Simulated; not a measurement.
# AlN: second-harmonic generation and kin

How strongly does AlN double the frequency of light?

Calculated with an electronic-structure code; DFT, PBE, plane-wave PAW, default files, scalar-relativistic, independent-particle optical response without local fields.

Most raw output is cut from this account.

### 1. The starting structure

The structure is cubic, space group F-43m (No. 216). Conventional cell: a = 4.368 Å, b = 4.368 Å, c = 4.368 Å, α = 90.00°, β = 90.00°, γ = 90.00°. Al has 4 N at 1.89 Å nearest. Nearest to N lie 4 Al at 1.89 Å. Farther neighbours and most contacts between anions are not listed.

### 2. Ground state and bands

The self-consistent density comes first; it also tells whether there is a gap, which decides the occupations and the need for a Drude term.

This step: DFT, PBE, plane-wave PAW, default files, scalar-relativistic, ground state.

input.yaml reads:

```yaml
crystal:
  lattice:
    - [0.0, 2.1839935596, 2.1839935596]
    - [2.1839935596, 0.0, 2.1839935596]
    - [2.1839935596, 2.1839935596, 0.0]
  atoms:
    - { symbol: Al, position: [0.0, 0.0, 0.0] }
    - { symbol: "N", position: [0.25, 0.25, 0.25] }
kpoints:
  mp_grid: { grid: [9, 9, 9] }
  band_path:
    path:
      - [[0.0, 0.0, 0.0], [0.5, 0.0, 0.5], [0.5, 0.25, 0.75], [0.375, 0.375, 0.75], [0.0, 0.0, 0.0], [0.5, 0.5, 0.5], [0.625, 0.25, 0.625], [0.5, 0.25, 0.75], [0.5, 0.5, 0.5], [0.375, 0.375, 0.75]]
      - [[0.625, 0.25, 0.625], [0.5, 0.0, 0.5]]
    npoints: 6
scf:
  occupations: { method: fermi_dirac, width: 0.05 }
  n_extra_bands: 6
hamiltonian:
  xc: pbe
  pseudopotentials: { kind: paw }
output:
  forces: true
  stress: true
  populations: true
  write_bands: true
  write_density: true
  write_potential: true
  elf: true
  volumetric_format: npy
```

Started as:

```bash
$ dft run input.yaml --threads 4 --pin off --max-ram 8192MiB --backend cpu --events-out ev --progress --plain --runs-dir out
```

Wall time 0.39 s (4 threads of Intel Xeon 6975P-C (Granite Rapids), shared host); peak memory 0.34 GiB; 1.1 s of CPU time.

This step gave:

```
free energy                  : -924.2035 eV
Fermi energy                 : 8.750 eV
gap by band count            : 3.510 eV
electrons                    : 8
symmetry operations          : 24
pressure                     : 4.864 GPa
gap on the k-mesh            : 3.510 eV
volume                       : 20.83 Å³
gap on the path              : 3.326 eV
least direct gap on the path : 4.186 eV
```

There is a gap, 3.33 eV on the path. The cell is left with a pressure of 4.9 GPa, as it stands unrelaxed at this level.

### 3. Spectrum

With the density converged, the vertical transitions are summed over the zone.

This step: DFT, PBE, plane-wave PAW, default files, scalar-relativistic, independent-particle optical response without local fields.

input.yaml, the sections that differ from step 2:

```yaml
kpoints:
  mp_grid: { grid: [9, 9, 9] }
scf:
  occupations: { method: fixed }
output:
  optics:
    e_range: [0, 20]
    de: 0.05
    sigma: 0.1
    nscf_kmesh: { grid: [10, 10, 10] }
    bands: { spectra_wanted_up_to: 20 }
# crystal, hamiltonian: as in step 2
```

The job ended after 1.4 s (4 threads; peak memory 0.52 GiB).

Read-outs, printed or worked out from the files:

- electronic dielectric constant ε∞, mean over x, y and z (by symmetry where fewer were run): 4.727
- absorption onset, first axis (α over 10⁴ cm⁻¹, or the direct gap if that lies higher): 4.186 eV
- main peak of Im epsilon, first axis: 8.000 eV
- least direct gap on the mesh: 4.186 eV
- bands summed: 16
- spectra valid up to: 30.92 eV
- program's estimate of the k-sum error in Im epsilon: 0.09 %
- electrons in the f-sum: 6.265

The Im ε, any direction has structure finer than the step of the table below, so its rows give means over 0.5 eV, whole bins alone (the curve runs from 0 to 20 eV). Peaks (eV: height): 8.00: 8.89, 9.85: 5.22, 11.25: 7.26, 12.75: 6.47.

Table of Im ε, any direction by photon energy; means over each step:

| photon energy (eV) | Im ε, any direction |
| --- | --- |
| 3.5 | 0 |
| 4.0 | 0.0365 |
| 4.5 | 0.579 |
| 5.0 | 1.19 |
| 5.5 | 2.90 |
| 6.0 | 4.13 |
| 6.5 | 5.43 |
| 7.0 | 7.36 |
| 7.5 | 7.65 |
| 8.0 | 8.19 |
| 8.5 | 4.34 |
| 9.0 | 2.87 |
| 9.5 | 4.65 |
| 10.0 | 4.70 |
| 10.5 | 4.33 |
| 11.0 | 5.86 |
| 11.5 | 5.90 |
| 12.0 | 5.70 |
| 12.5 | 5.97 |
| 13.0 | 5.19 |
| 13.5 | 3.35 |
| 14.0 | 2.96 |
| 14.5 | 2.76 |
| 15.0 | 1.88 |
| 15.5 | 1.33 |
| 16.0 | 1.12 |
| 16.5 | 0.982 |
| 17.0 | 0.820 |
| 17.5 | 0.714 |
| 18.0 | 0.567 |
| 18.5 | 0.418 |
| 19.0 | 0.376 |
| 19.5 | 0.373 |

### 4. Second-order susceptibility

Perturbation theory gives the static χ(2) as a third derivative of the energy, with local fields and without empty bands; it vanishes with a centre of inversion.

This step: DFT, PBE, plane-wave PAW, default files, scalar-relativistic, static second-order response by perturbation theory.

input.yaml, the sections that differ from step 3:

```yaml
dielectric:
  raman: true
# crystal, kpoints, scf, hamiltonian: as in step 3
# output: removed
```

The job ended after 9.9 s (4 threads; peak memory 0.66 GiB).

This step gave:

* largest chi(2) component at low energy: 0.3992 pm/V

Static second-order susceptibility; symmetry ties some of these components together. Chi2, by row:

| component | χ(2) (pm/V) | d (pm/V) |
| --- | --- | --- |
| xyz | -0.4 | -0.2 |

### 5. Outcome

| Item | Value |
| --- | --- |
| gap on the path | 3.33 eV |
| least direct gap on the path | 4.19 eV |
| electronic dielectric constant ε∞, mean over x, y and z (by symmetry where fewer were run) (independent particles) | 4.73 |
| absorption onset, first axis (α over 10⁴ cm⁻¹, or the direct gap if that lies higher) | 4.19 eV |
| main peak of Im epsilon, first axis | 8.00 eV |
| largest chi(2) component at low energy (second-order susceptibility) | 0.399 pm/V |

The largest component at low energy is 0.399 pm/V. In the base spectrum excitons and phonon-assisted transitions are missing, and so are local fields; PBE gaps are as a rule too small, which pulls the onset down and ε∞ up. In the base run ε includes the program's bounded estimate of what the bands above those summed add.

[Logs are printed without paths, hosts, clocks, repeated set-up lines and the standing remarks that a program may print on its own settings, such as how far it seeks lower states.]

[Hosts, paths, dates, database ids (printed as entryN), source tags and the programs' standing remarks are cut or masked in the printed files.]
